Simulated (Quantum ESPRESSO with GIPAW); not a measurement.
# Polymorphs of Si and their 29Si parameters

All values are calculated: GIPAW with PBEsol, plane-wave PAW files from pslibrary 1.0.0 recipes, without spin-orbit coupling and without the macroscopic shape term, which differs by a few ppm between crystals (Quantum ESPRESSO with GIPAW, a patched development version). 

Some cells are computed entries of the Materials Project and may be hypothetical forms.

2 structures of Si from crystal databases, some of which may be hypothetical or stable only far from ambient conditions:

```csv
form,space group,atoms in the primitive cell,its edges (Å),geometry,Si sites
A,P6_3/mmc,4,"3.83, 3.83, 6.33",as given,4 Si neighbours (4 atoms)
B,Fd-3m (Silicon),2,"3.84, 3.84, 3.84",as given,4 Si neighbours (2 atoms)
```

One of them gives these 29Si lines:

```csv
σ_iso (ppm),relative area,span (ppm)
454.8,1,14.8
```

Simulated spectrum: 29Si static powder, 9.4 T (79.6 MHz), lines broadened by 0.8 ppm; the axis counts ppm from the isotropic position of the most shielded site, as −Δσ; rigid lattice, with dipolar and J couplings left out.

offset (ppm), intensity and a bar:
```
     13.7       0.00 
     13.0       0.00 
     12.3       0.00 
     11.6       0.00 
     11.0       0.00 
     10.3       0.03 #
      9.6       0.13 ####
      8.9       0.16 #####
      8.2       0.17 #####
      7.5       0.17 #####
      6.9       0.18 #####
      6.2       0.18 ######
      5.5       0.19 ######
      4.8       0.20 ######
      4.2       0.20 ######
      3.5       0.21 ######
      2.8       0.22 #######
      2.1       0.23 #######
      1.4       0.24 #######
      0.7       0.26 ########
      0.1       0.27 ########
     -0.6       0.30 #########
     -1.3       0.33 ##########
     -2.0       0.36 ###########
     -2.6       0.41 ############
     -3.3       0.49 ###############
     -4.0       0.67 ####################
     -4.7       1.00 ##############################
     -5.4       0.28 ########
     -6.1       0.03 #
     -6.7       0.01 
     -7.4       0.01 
     -8.1       0.00 
     -8.7       0.00
```

Most prominent maxima (ppm: height): -4.7: 1.00.

**Question.** Which form is it?

Form A (P6_3/mmc). The calculated lines of all forms:

```csv
form,σ_iso (ppm),relative area,span (ppm)
A,454.8,1,14.8
B,405.4,1,0.0
```

What tells it apart: from B, the span (15 against 0 ppm).

Wall times in the study that this comes from, which may hold more runs than are used here (PBEsol, Si, cutoff 55 Ry), on shared hosts:

| program | run | atoms | k-mesh | hardware | wall time |
| --- | --- | --- | --- | --- | --- |
| Quantum ESPRESSO's pw.x | SCF | 2 | 14×14×14 | 4 MPI ranks of Arm Neoverse V2 | 6.9 s |
| Quantum ESPRESSO's gipaw.x | NMR shieldings | 2 | 14×14×14 | 4 MPI ranks of Arm Neoverse V2 | 85 s |
| Quantum ESPRESSO's pw.x | SCF | 4 | 13×13×7 | 4 MPI ranks of Arm Neoverse V1 | 46 s |
| Quantum ESPRESSO's gipaw.x | NMR shieldings | 4 | 13×13×7 | 4 MPI ranks of Arm Neoverse V1 | 12 min |

Each time is that of one step. Some steps read the files of earlier runs, which need not all be listed here.

[Logs are printed without paths, hosts, clocks, repeated set-up lines and the standing remarks that a program may print on its own settings, such as how far it seeks lower states.]

[Hosts, paths, dates, database ids (printed as entryN), source tags and the programs' standing remarks are cut or masked in the printed files.]

[This study's Quantum ESPRESSO runs used a patched development version (8.0dev).]
